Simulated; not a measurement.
# Charge state +1 of V_C-H in MgB2C2 (Pnnm)

How does the lattice of MgB2C2 (Pnnm) respond to V_C-H at charge +1, and which states lie at the filling edge? The model is a cell of 80 host atoms with 1 C taken out and 1 H put in.

Calculated with an electronic-structure code; plane-wave PAW DFT, PBEsol; relaxation and single points of a defect supercell at fixed charge in a uniform background.

**1. Starting point**

The cell holds 80 atoms: 16 Mg, 32 B, 31 C and 1 H. Cell: a = 8.529 Å, b = 8.529 Å, c = 11.064 Å, α = 90.0°, β = 90.0°, γ = 65.6°. It derives from MgB2C2 (space group Pnnm). Nearest the centre at fractional (0.497, 0.283, 0.625): H80 at 0.13 Å, B45 at 1.57 Å, B71 at 1.59 Å, B52 at 1.59 Å, Mg63 at 2.32 Å, Mg44 at 2.32 Å, Mg42 at 2.40 Å, C76 at 2.72 Å. The cell carries charge +1.

As a file:

```xyz
80
Lattice="4.6170 7.1710 0.0000 -4.6170 7.1710 0.0000 0.0000 0.0000 11.0636" Properties=species:S:1:pos:R:3 pbc="T T T"
Mg   -2.3085    3.5855    1.3829
Mg    2.3085    3.5855    1.3829
Mg    0.0000    0.0000    0.0000
Mg    0.0000    7.1710    0.0000
B    -0.5350    5.2320    1.3829
B    -0.5350   12.4030    1.3829
B     0.5350    1.9390    1.3829
B     0.5350    9.1100    1.3829
B    -1.7735    8.8175    0.0000
B     2.8435    8.8175    0.0000
B    -2.8435    5.5245    0.0000
B     1.7735    5.5245    0.0000
C    -0.9958    1.5835    1.3829
C    -0.9958    8.7545    1.3829
C     0.9958    5.5875    1.3829
C     0.9958   12.7585    1.3829
C    -1.3128    5.1690    0.0000
C     3.3043    5.1690    0.0000
C    -3.3043    9.1730    0.0000
C     1.3128    9.1730    0.0000
Mg   -2.3085    3.5855    4.1488
Mg    2.3085    3.5855    4.1488
Mg    0.0000    0.0000    2.7659
Mg    0.0000    7.1710    2.7659
B    -0.5350    5.2320    4.1488
B    -0.5350   12.4030    4.1488
B     0.5350    1.9390    4.1488
B     0.5350    9.1100    4.1488
B    -1.7735    8.8175    2.7659
B     2.8435    8.8175    2.7659
B    -2.8435    5.5245    2.7659
B     1.7735    5.5245    2.7659
C    -0.9958    1.5835    4.1488
C    -0.9958    8.7545    4.1488
C     0.9958    5.5875    4.1488
C     0.9958   12.7585    4.1488
C    -1.3128    5.1690    2.7659
C     3.3043    5.1690    2.7659
C    -3.3043    9.1730    2.7659
C     1.3128    9.1730    2.7659
Mg   -2.3085    3.5855    6.9147
Mg    2.3085    3.5855    6.9147
Mg    0.0000    0.0000    5.5318
Mg    0.0000    7.1710    5.5318
B    -0.5350    5.2320    6.9147
B    -0.5350   12.4030    6.9147
B     0.5350    1.9390    6.9147
B     0.5350    9.1100    6.9147
B    -1.7735    8.8175    5.5318
B     2.8435    8.8175    5.5318
B    -2.8435    5.5245    5.5318
B     1.7735    5.5245    5.5318
C    -0.9958    1.5835    6.9147
C    -0.9958    8.7545    6.9147
C     0.9958   12.7585    6.9147
C    -1.3128    5.1690    5.5318
C     3.3043    5.1690    5.5318
C    -3.3043    9.1730    5.5318
C     1.3128    9.1730    5.5318
Mg   -2.3085    3.5855    9.6806
Mg    2.3085    3.5855    9.6806
Mg    0.0000    0.0000    8.2977
Mg    0.0000    7.1710    8.2977
B    -0.5350    5.2320    9.6806
B    -0.5350   12.4030    9.6806
B     0.5350    1.9390    9.6806
B     0.5350    9.1100    9.6806
B    -1.7735    8.8175    8.2977
B     2.8435    8.8175    8.2977
B    -2.8435    5.5245    8.2977
B     1.7735    5.5245    8.2977
C    -0.9958    1.5835    9.6806
C    -0.9958    8.7545    9.6806
C     0.9958    5.5875    9.6806
C     0.9958   12.7585    9.6806
C    -1.3128    5.1690    8.2977
C     3.3043    5.1690    8.2977
C    -3.3043    9.1730    8.2977
C     1.3128    9.1730    8.2977
H     1.1176    5.6208    6.9147
```

Screening for the image-charge correction: ε∞ = (10.49, 6.47, 9.37), ε0 = (15.98, 10.31, 13.23), computed on the host (DFPT, PBEsol).

The cell's shortest repeat is 8.5 Å.

Spin is on, and the cell's moment is fixed at 2 μB.

**2. Geometry, PBEsol**

The atoms start from small random displacements, which break the site symmetry. Forces are taken at the zone centre alone. The cell holds 1 electron fewer than the neutral one, with a uniform background that keeps it neutral on the whole. The moment is locked at 2 μB to get this spin state; other moments, where tried, are runs of their own.

qp1_M2.relax/input.yaml reads:

```yaml
crystal:
  lattice:
    - [4.61704896, 7.1710112, 0.0]
    - [-4.61704896, 7.1710112, 0.0]
    - [0.0, 0.0, 2.76589616]
  atoms:
    - { symbol: Mg, position: [0.0, 0.5, 0.5] }
    - { symbol: Mg, position: [0.5, 0.0, 0.5] }
    - { symbol: Mg, position: [0.0, 0.0, 0.0] }
    - { symbol: Mg, position: [0.5, 0.5, 0.0] }
    - { symbol: B, position: [0.30686491, 0.42274145, 0.5] }
    - { symbol: B, position: [0.80686491, 0.92274145, 0.5] }
    - { symbol: B, position: [0.19313509, 0.07725855, 0.5] }
    - { symbol: B, position: [0.69313509, 0.57725855, 0.5] }
    - { symbol: B, position: [0.42274145, 0.80686491, 0.0] }
    - { symbol: B, position: [0.92274145, 0.30686491, 0.0] }
    - { symbol: B, position: [0.07725855, 0.69313509, 0.0] }
    - { symbol: B, position: [0.57725855, 0.19313509, 0.0] }
    - { symbol: C, position: [0.00257364, 0.21824658, 0.5] }
    - { symbol: C, position: [0.50257364, 0.71824658, 0.5] }
    - { symbol: C, position: [0.49742636, 0.28175342, 0.5] }
    - { symbol: C, position: [0.99742636, 0.78175342, 0.5] }
    - { symbol: C, position: [0.21824658, 0.50257364, 0.0] }
    - { symbol: C, position: [0.71824658, 0.00257364, 0.0] }
    - { symbol: C, position: [0.28175342, 0.99742636, 0.0] }
    - { symbol: C, position: [0.78175342, 0.49742636, 0.0] }
  supercell: [1, 1, 4]
  defects:
    - { vacancy: 54 }
    - { interstitial: { symbol: H, position: [0.512938, 0.270882, 0.625] } }
total_charge: 1
basis:
  ecutwfc: 420
  xc_grid: 2
hamiltonian:
  xc: pbesol
kpoints:
  mp_grid: { grid: [1, 1, 1] }
magnetization:
  spin_polarized: true
  initial_magnetization: 2
  spin_locking: { lock_magnetization: hard }
scf:
  occupations: { method: fixed }
  max_iter: 80
output:
  forces: true
  charged_corrections:
    epsilon: [10.49, 6.47, 9.37]
    static_epsilon: [15.98, 10.31, 13.23]
    defect_position: [0.497092, 0.282568, 0.625]
relax:
  f_tol: 0.02
  max_steps: 80
  random_displacement: { seed: 5003 }
checkpoint:
  write: "../qp1_M2.relax.run"
  compress: false
  write_wavefunctions: true
  write_every: 100000
```

Command:

```console
$ dft run input.yaml --threads 4 --pin off --max-ram 6594MiB --backend cpu --events-out ev --progress --plain --runs-dir out
```

Numbers of over 12 decimals in the logs are rounded to 6 here.

Output:

```text
[... repeated set-up lines and file paths are left out, and long positions are rounded to six places ...]
Engine: dft, x86_64-unknown-linux-gnu
Pseudopotentials: kind: paw
Pseudopotential: Mg, paw, valence charge 10, recommended cutoff 420 eV (normal), Mg.paw
Pseudopotential: B, paw, valence charge 3, recommended cutoff 420 eV (normal), B.paw
Pseudopotential: C, paw, valence charge 4, recommended cutoff 420 eV (normal), C.paw
Pseudopotential: H, paw, valence charge 1, recommended cutoff 420 eV (normal), H.paw
Functional definition: PBEsol
  exchange = pbesol_x
  correlation = pbesol_c
Crystal: 80 atoms, lattice volume = 732.606 Å³
Basis set: ecut = 420 eV, 14317 PW (Γ), exchange–correlation on 120×120×150 points (8 copies of the dense FFT grid, shifted against one another)
Bands: 271, of which v1, the nominal top of the filled ones, is band 190 counted from 1 (189 counted from 0)
Symmetry: 1 space group operations
k-points: 1
Non-local potential: Mg, projectors of the file, l = 0: 3, l = 1: 2, l = 2: 1
Non-local potential: B, projectors of the file, l = 0: 2, l = 1: 2, l = 2: 1
Non-local potential: C, projectors of the file, l = 0: 2, l = 1: 2, l = 2: 1
Non-local potential: H, projectors of the file, l = 0: 2, l = 1: 1
PAW form: soft (Blöchl's): semilocal exchange-correlation on the pseudo side does not see the compensation charge
PAW frozen core: Mg, regenerated for the run's functional, and the local potential with it (the file was generated under x = pbe(κ = 0.804, μ = 0.219515), c = pbe(β = 0.066725))
PAW frozen core: B, regenerated for the run's functional, and the local potential with it (the file was generated under x = pbe(κ = 0.804, μ = 0.219515), c = pbe(β = 0.066725))
PAW frozen core: C, regenerated for the run's functional, and the local potential with it (the file was generated under x = pbe(κ = 0.804, μ = 0.219515), c = pbe(β = 0.066725))
PAW one-centre angular grid: Mg, 110 points (default); XC on 64 Gauss nodes
PAW one-centre angular grid: B, 110 points (default); XC on 64 Gauss nodes
PAW one-centre angular grid: C, 110 points (default); XC on 64 Gauss nodes
PAW one-centre angular grid: H, 110 points (default); XC on 64 Gauss nodes
Initial density: superposition of atomic densities (chi_scale 0.1, normalization cell, long waves kept (reshape's long-wave potential 0.13 eV rms))
Starting moments: Σ|m| = 2 μB on 80 of 80 sites
Initial wavefunctions: pseudopotential atomic-orbital guess
Functional: x = pbesol(κ = 0.804, μ = 0.123457), c = pbesol(β = 0.046)
SCF iter   1: F=—  HF=-43187.453192 eV  |F-HF|=—  |Δ(HF+E_count)|=         —  Δρ=5.66e-2 (↑5.44e-2 ↓5.66e-2)  dr2=1.11e2  dr2_m=1.32e-1  M=2.000 μB ∫|m|=2.005 μB  β_m=0.30  ethr=3.10e-3  ⟨swp⟩=5.0  Hψ=1726  notcnv=0  defer=150
preconditioner: auto → Resta (q_TF=auto, 2.446 Å⁻¹)  ε∞=3.8  [insulator: Δε(μ)=0.119 eV  Ē_g=13.109 eV  n_scr=194 (ndim 8)  ℏωp=21.8 eV  f_vac=0.000  ε∞_Penn≈3.8]
spin=Collinear: Resta preconditioning applied to the charge; magnetization (m = ρ↑ − ρ↓) channel mixes plain (no charge-response kernel on spin).
SCF iter   2: F=—  HF=-43166.172414 eV  |F-HF|=—  |Δ(HF+E_count)|=    2.13e1  Δρ=3.61e-2 (↑3.49e-2 ↓3.61e-2)  dr2=4.39e1  dr2_m=7.57e-2  M=2.000 μB ∫|m|=2.010 μB  β_m=0.54  ethr=3.10e-3  ⟨swp⟩=2.0  Hψ=811  notcnv=0  defer=153
SCF iter   3: F=—  HF=-43151.358351 eV  |F-HF|=—  |Δ(HF+E_count)|=    1.48e1  Δρ=7.29e-3 (↑7.11e-3 ↓7.29e-3)  dr2=1.93e0  dr2_m=6.19e-3  M=2.000 μB ∫|m|=2.095 μB  β_m=0.63  ethr=3.10e-3  ⟨swp⟩=2.5  Hψ=742  notcnv=0  defer=155
SCF iter   4: F=—  HF=-43150.851743 eV  |F-HF|=—  |Δ(HF+E_count)|=   5.07e-1  Δρ=2.52e-3 (↑2.52e-3 ↓1.97e-3)  dr2=2.70e-1  dr2_m=4.06e-3  M=2.000 μB ∫|m|=2.126 μB  β_m=0.69  ethr=5.07e-4  ⟨swp⟩=2.0  Hψ=777  notcnv=0  defer=157
SCF iter   5: F=—  HF=-43150.841214 eV  |F-HF|=—  |Δ(HF+E_count)|=   1.05e-2  Δρ=1.56e-3 (↑1.56e-3 ↓9.36e-4)  dr2=1.08e-1  dr2_m=1.99e-3  M=2.000 μB ∫|m|=2.133 μB  β_m=0.69  ethr=7.11e-5  ⟨swp⟩=3.0  Hψ=591  notcnv=0  defer=158
SCF iter   6: F=—  HF=-43150.836736 eV  |F-HF|=—  |Δ(HF+E_count)|=   4.48e-3  Δρ=4.37e-4 (↑4.37e-4 ↓3.69e-4)  dr2=1.07e-2  dr2_m=9.33e-5  M=2.000 μB ∫|m|=2.144 μB  β_m=0.69  ethr=2.83e-5  ⟨swp⟩=3.0  Hψ=562  notcnv=0  defer=158
SCF iter   7: F=—  HF=-43150.837688 eV  |F-HF|=—  |Δ(HF+E_count)|=   9.51e-4  Δρ=1.64e-4 (↑1.64e-4 ↓1.60e-4)  dr2=1.20e-3  dr2_m=5.84e-6  M=2.000 μB ∫|m|=2.147 μB  β_m=0.77  ethr=2.82e-6  ⟨swp⟩=2.5  Hψ=587  notcnv=0  defer=158
SCF iter   8: F=—  HF=-43150.838300 eV  |F-HF|=—  |Δ(HF+E_count)|=   6.12e-4  Δρ=6.20e-5 (↑6.20e-5 ↓5.65e-5)  dr2=1.81e-4  dr2_m=6.72e-7  M=2.000 μB ∫|m|=2.148 μB  β_m=0.76  ethr=3.17e-7  ⟨swp⟩=2.0  Hψ=708  notcnv=0  defer=154
SCF iter   9: F=—  HF=-43150.838342 eV  |F-HF|=—  |Δ(HF+E_count)|=   4.18e-5  Δρ=1.65e-5 (↑1.65e-5 ↓1.55e-5)  dr2=8.76e-6  dr2_m=7.82e-8  M=2.000 μB ∫|m|=2.148 μB  β_m=0.79  ethr=2.63e-9  ⟨swp⟩=3.0  Hψ=1677  notcnv=0
SCF iter  10: F=-43150.838347 eV  HF=-43150.838347 eV  |F-HF|=1.28e-7  |Δ(HF+E_count)|=   4.72e-6  Δρ=5.10e-6 (↑5.10e-6 ↓4.84e-6)  dr2=8.23e-7  dr2_m=1.10e-8  M=2.000 μB ∫|m|=2.147 μB  ethr=2.30e-9  ⟨swp⟩=3.0  Hψ=1212  notcnv=0
SCF 1 converged in 10 iterations: F = -43150.838347 eV  dr2 = 8.23e-7
  greatest PAW one-centre occupation: 1.000 electrons in one spin orbital (limit 2), on the Mg atom at site 62 (counted from 0), in its partial waves of l = 0
relax step   1: F+E_penalty+E_count = -43150.83834675 eV  Δ(F+E_penalty+E_count) = +0.000e0 eV  max|allowed force component| = 4.176e0 eV/Å  Δτ_max = 0.0000 Å  (10 SCF iters, dr2 threshold 1.00e-5 eV, accepted)
[... the SCF cycles and remarks between the steps are left out from here to the last step ...]
relax step   2: F+E_penalty+E_count = -43156.13514429 eV  Δ(F+E_penalty+E_count) = -5.297e0 eV  max|allowed force component| = 2.349e0 eV/Å  Δτ_max = 0.1560 Å  (7 SCF iters, dr2 threshold 1.00e-4 eV, accepted)
relax step   3: F+E_penalty+E_count = -43157.93700801 eV  Δ(F+E_penalty+E_count) = -1.802e0 eV  max|allowed force component| = 7.197e-1 eV/Å  Δτ_max = 0.1685 Å  (7 SCF iters, dr2 threshold 1.00e-4 eV, accepted)
relax step   4: F+E_penalty+E_count = -43158.08988841 eV  Δ(F+E_penalty+E_count) = -1.529e-1 eV  max|allowed force component| = 5.160e-1 eV/Å  Δτ_max = 0.0832 Å  (7 SCF iters, dr2 threshold 4.86e-5 eV, accepted)
relax step   5: F+E_penalty+E_count = -43158.18004894 eV  Δ(F+E_penalty+E_count) = -9.016e-2 eV  max|allowed force component| = 3.679e-1 eV/Å  Δτ_max = 0.1764 Å  (7 SCF iters, dr2 threshold 2.50e-5 eV, accepted)
[...]
relax step  12: F+E_penalty+E_count = -43158.32015688 eV  Δ(F+E_penalty+E_count) = -2.479e-2 eV  max|allowed force component| = 3.491e-1 eV/Å  Δτ_max = 0.0570 Å  (9 SCF iters, accepted)
relax step  13: F+E_penalty+E_count = -43158.32558305 eV  Δ(F+E_penalty+E_count) = -5.426e-3 eV  max|allowed force component| = 8.454e-2 eV/Å  Δτ_max = 0.1000 Å  (5 SCF iters, dr2 threshold 1.00e-4 eV, accepted)
relax step  14: F+E_penalty+E_count = -43158.32828903 eV  Δ(F+E_penalty+E_count) = -2.706e-3 eV  max|allowed force component| = 8.006e-2 eV/Å  Δτ_max = 0.0710 Å  (7 SCF iters, dr2 threshold 4.47e-7 eV, accepted)
relax step  15: F+E_penalty+E_count = -43158.32893645 eV  Δ(F+E_penalty+E_count) = -6.474e-4 eV  max|allowed force component| = 2.797e-2 eV/Å  Δτ_max = 0.0116 Å  (6 SCF iters, dr2 threshold 4.01e-7 eV, accepted)
SCF iter   1: F=—  HF=-43158.328943 eV  |F-HF|=—  |Δ(HF+E_count)|=         —  Δρ=8.86e-5 (↑8.86e-5 ↓7.82e-5)  dr2=2.21e-4  dr2_m=4.77e-6  M=2.000 μB ∫|m|=2.213 μB  β_m=0.30  ethr=3.64e-7  ⟨swp⟩=4.0  Hψ=930  notcnv=0  defer=158
SCF iter   2: F=—  HF=-43158.328910 eV  |F-HF|=—  |Δ(HF+E_count)|=   3.31e-5  Δρ=5.90e-5 (↑5.90e-5 ↓5.45e-5)  dr2=7.83e-5  dr2_m=2.09e-6  M=2.000 μB ∫|m|=2.213 μB  β_m=0.54  ethr=5.81e-8  ⟨swp⟩=1.0  Hψ=558  notcnv=0  defer=152
SCF iter   3: F=—  HF=-43158.329119 eV  |F-HF|=—  |Δ(HF+E_count)|=   2.08e-4  Δρ=1.33e-5 (↑1.33e-5 ↓1.27e-5)  dr2=3.22e-6  dr2_m=1.84e-7  M=2.000 μB ∫|m|=2.213 μB  β_m=0.63  ethr=2.06e-8  ⟨swp⟩=2.0  Hψ=737  notcnv=0  defer=152
SCF iter   4: F=—  HF=-43158.329119 eV  |F-HF|=—  |Δ(HF+E_count)|=   4.09e-8  Δρ=3.34e-6 (↑3.01e-6 ↓3.34e-6)  dr2=2.24e-7  dr2_m=2.23e-8  M=2.000 μB ∫|m|=2.213 μB  β_m=0.72  ethr=8.47e-10  ⟨swp⟩=2.0  Hψ=738  notcnv=0  defer=152
iter 5 did not close the SCF: its close was put off for a magnetic moment that had not settled (scf_convergence_deferred on its scf_iter line)
SCF iter   5: F=-43158.329119 eV  HF=-43158.329119 eV  |F-HF|=1.53e-8  |Δ(HF+E_count)|=   6.84e-8  Δρ=1.38e-6 (↑1.17e-6 ↓1.38e-6)  dr2=4.57e-8  dr2_m=4.93e-9  M=2.000 μB ∫|m|=2.213 μB  β_m=0.79  ethr=2.63e-11  ⟨swp⟩=4.0  Hψ=1313  notcnv=0
iter 6 did not close the SCF: its close was put off for a magnetic moment that had not settled (scf_convergence_deferred on its scf_iter line)
SCF iter   6: F=-43158.329119 eV  HF=-43158.329119 eV  |F-HF|=1.78e-9  |Δ(HF+E_count)|=   1.15e-8  Δρ=4.22e-7 (↑4.22e-7 ↓3.86e-7)  dr2=4.67e-9  dr2_m=5.69e-10  M=2.000 μB ∫|m|=2.213 μB  β_m=0.82  ethr=1.20e-11  ⟨swp⟩=1.5  Hψ=1174  notcnv=0
SCF iter   7: F=-43158.329119 eV  HF=-43158.329119 eV  |F-HF|=1.24e-10  |Δ(HF+E_count)|=   1.23e-9  Δρ=1.47e-7 (↑1.47e-7 ↓1.19e-7)  dr2=4.44e-10  dr2_m=6.53e-11  M=2.000 μB ∫|m|=2.213 μB  ethr=1.23e-12  ⟨swp⟩=1.0  Hψ=1190  notcnv=0
SCF 16 converged in 7 iterations: F = -43158.329119 eV  dr2 = 4.44e-10
relax step  16: F+E_penalty+E_count = -43158.32911874 eV  Δ(F+E_penalty+E_count) = -1.823e-4 eV  max|allowed force component| = 1.103e-2 eV/Å  Δτ_max = 0.0044 Å  (7 SCF iters, accepted)
NSCF: frozen V_eff on 1 k-points
the band table was solved once a step of the walk had ended and its energy, with any forces and stress, was formed, with the checks that follow a solve (2530 applications of the Hamiltonian). They found nothing against the state; [...]
SCF converged after 7 iterations
Stability checked in part: among states of this total moment the steps that led to this state did not find it unstable. No probe was made; neither looks for a lower state of another moment (fixed_total_moment; see scf.lower_state_search)
Magnetization: 2.0000 μB (191.0000 up, 189.0000 down)
Absolute magnetization: 2.2157 μB (∫|ρ↑−ρ↓|, with the PAW one-centre terms)
Spin contamination: 0.0093 ħ² per cell (⟨S²⟩ above its minimum at these occupations)
Per-site moments (μB) at R_I (Å): [(0.00261195, 0.953301), (0.000859846, 0.948323), (0.00149781, 0.952849), [... 77 left out ...]
Free energy (F): -43158.329119 eV
Harris-Foulkes:  -43158.329119 eV  (|F-HF|=1.24e-10)
Internal energy: -43158.329119 eV  (E = F + TS)
E sigma→0 (E₀):  -43158.329119 eV
Fermi energy:    8.745296 (↑ 8.933688, ↓ 7.742122) eV
--- Per-component energies (eV) ---
  E_band       = -4906.549480
  E_kinetic    = 5597.602550
  E_local      = -30208.087965  (includes V_loc(G=0)·N_el)
  E_nonlocal   = 2745.545837
  E_hartree    = 10672.834562
  E_xc         = -2984.784386
  E_vxc        = -3684.868662  (∫ρ·V_xc dr)
  E_paw        = -9858.878515  (= ΣΔE_a)
  E_vpaw       = -702.409254  (= ΣTr[D̂ρ^β])
  E_aug_tail   = -0.001138  (compensation charges beyond the density's cutoff)
  E_ewald      = -19124.626726
  E_core_change = 2.066662  (= ΣΔE_core)
  E_smearing   = -0.000000  (= −TS)
  E_closure    = -0.000000  (closes the sum)
  E_deformation_potential = 16.476670  (in the stress; not in F)
  Σ components = -43158.329119   (vs F -43158.329119, Δ=0.00e0)
--- Forces (eV/Å), atoms counted from 1 ---
  atom   1  Mg     0.00007471    -0.00019293    -0.00008154
  atom   2  Mg     0.00095861    -0.00040563    -0.00036052
  [... 39 atoms left out ...]
  atom  42  Mg    -0.00362527     0.00230222    -0.00043201
  [... 1 atom left out ...]
  atom  44  Mg    -0.00218763    -0.00097985     0.00151894
  atom  45  B      0.01103087     0.00284251    -0.00349408
  [... 6 atoms left out ...]
  atom  52  B      0.00357145    -0.00472129    -0.00823723
  [... 3 atoms left out ...]
  atom  56  C     -0.00036358    -0.00047413    -0.00156948
  [... 6 atoms left out ...]
  atom  63  Mg    -0.00042290     0.00009978    -0.00038968
  [... 7 atoms left out ...]
  atom  71  B     -0.00017006    -0.00007555    -0.00059468
  [... 4 atoms left out ...]
  atom  76  C     -0.00088667    -0.00191574     0.00273669
  atom  77  C      0.00145034    -0.00082897     0.00155658
  [... 2 atoms left out ...]
  atom  80  H     -0.00829417     0.00163273     0.00209847
  max |Σ_I F_I| component: 1.59e-5 eV/Å
--- Charged-cell corrections in eV (Makov–Payne, q = +1.000 e, ε = [15.980, 10.310, 13.230]) ---
  F (periodic)     = -43158.329119  (uncorrected; the corrections below are reported, never added to it)
  E_corr1          = +0.170678  (monopole, q²α_M/2ε̄L, of the cell on which ε is isotropic)
  F Makov-Payne    = -43158.158441  (F + E_corr1; no measured alignment; for a localised charge, not one spread in a band: unchecked)
  no potential alignment in this run, which stands beside a crystal: run the host's input off dft write-host-input, and read the two finished runs by dft place-levels (neither reads a slab, a wire or a sheet, whose cell leaves a vacuum)
--- Band table (eV) ---
  k-point 0 ↑: bands = ["-67.0776", "-66.9123", "-66.8992", "-66.8521", [... 263 left out ...] "17.1295", "17.2691", "17.4374", "17.4641"]
  k-point 0 ↓: bands = ["-67.0752", "-66.9118", "-66.8871", "-66.8517", [... 263 left out ...] "17.1733", "17.3713", "17.4771", "17.5077"]
--- Relaxed structure (16 steps of the walk, 15 accepted, 0 SCFs on fresh bases) ---
  F+E_penalty+E_count = -43158.32911874 eV   max|allowed force component| = 1.103e-2 eV/Å
  atoms:
    - { symbol: Mg, position: [-0.000770, 0.499881, 0.124845] }
    - { symbol: Mg, position: [0.500660, -0.001165, 0.124727] }
    [... 39 atoms left out ...]
    - { symbol: Mg, position: [0.505916, -0.007314, 0.625753] }
    [... 1 atom left out ...]
    - { symbol: Mg, position: [0.492863, 0.508156, 0.499487] }
    - { symbol: B, position: [0.296412, 0.413422, 0.624210] }
    [... 6 atoms left out ...]
    - { symbol: B, position: [0.605068, 0.181304, 0.474145] }
    [... 3 atoms left out ...]
    - { symbol: C, position: [0.222497, 0.497055, 0.499663] }
    [... 6 atoms left out ...]
    - { symbol: Mg, position: [0.495103, 0.505829, 0.750601] }
    [... 7 atoms left out ...]
    - { symbol: B, position: [0.616327, 0.184544, 0.778238] }
    [... 4 atoms left out ...]
    - { symbol: C, position: [0.225037, 0.497306, 0.749251] }
    - { symbol: C, position: [0.725585, 0.002279, 0.747951] }
    [... 2 atoms left out ...]
    - { symbol: H, position: [0.409550, 0.260308, 0.622114] }
```

It took 86 s on 4 threads of Intel Xeon Platinum 8375C at 2.90GHz (Ice Lake), shared host; peak memory 1.5 GiB; 5.3 min of CPU time.

(Part 1 of 2 ends here.)

[Logs are printed without paths, hosts, clocks, repeated set-up lines and the standing remarks that a program may print on its own settings, such as how far it seeks lower states.]

[Hosts, paths, dates, database ids (printed as entryN), source tags and the programs' standing remarks are cut or masked in the printed files.]

[A defect's name tells the site on which it was built; relaxed atoms can leave that site.]

[For some hosts the program warned that the k-mesh of the response run may be too coarse for force constants and the static dielectric constant; such warnings are not shown here.]
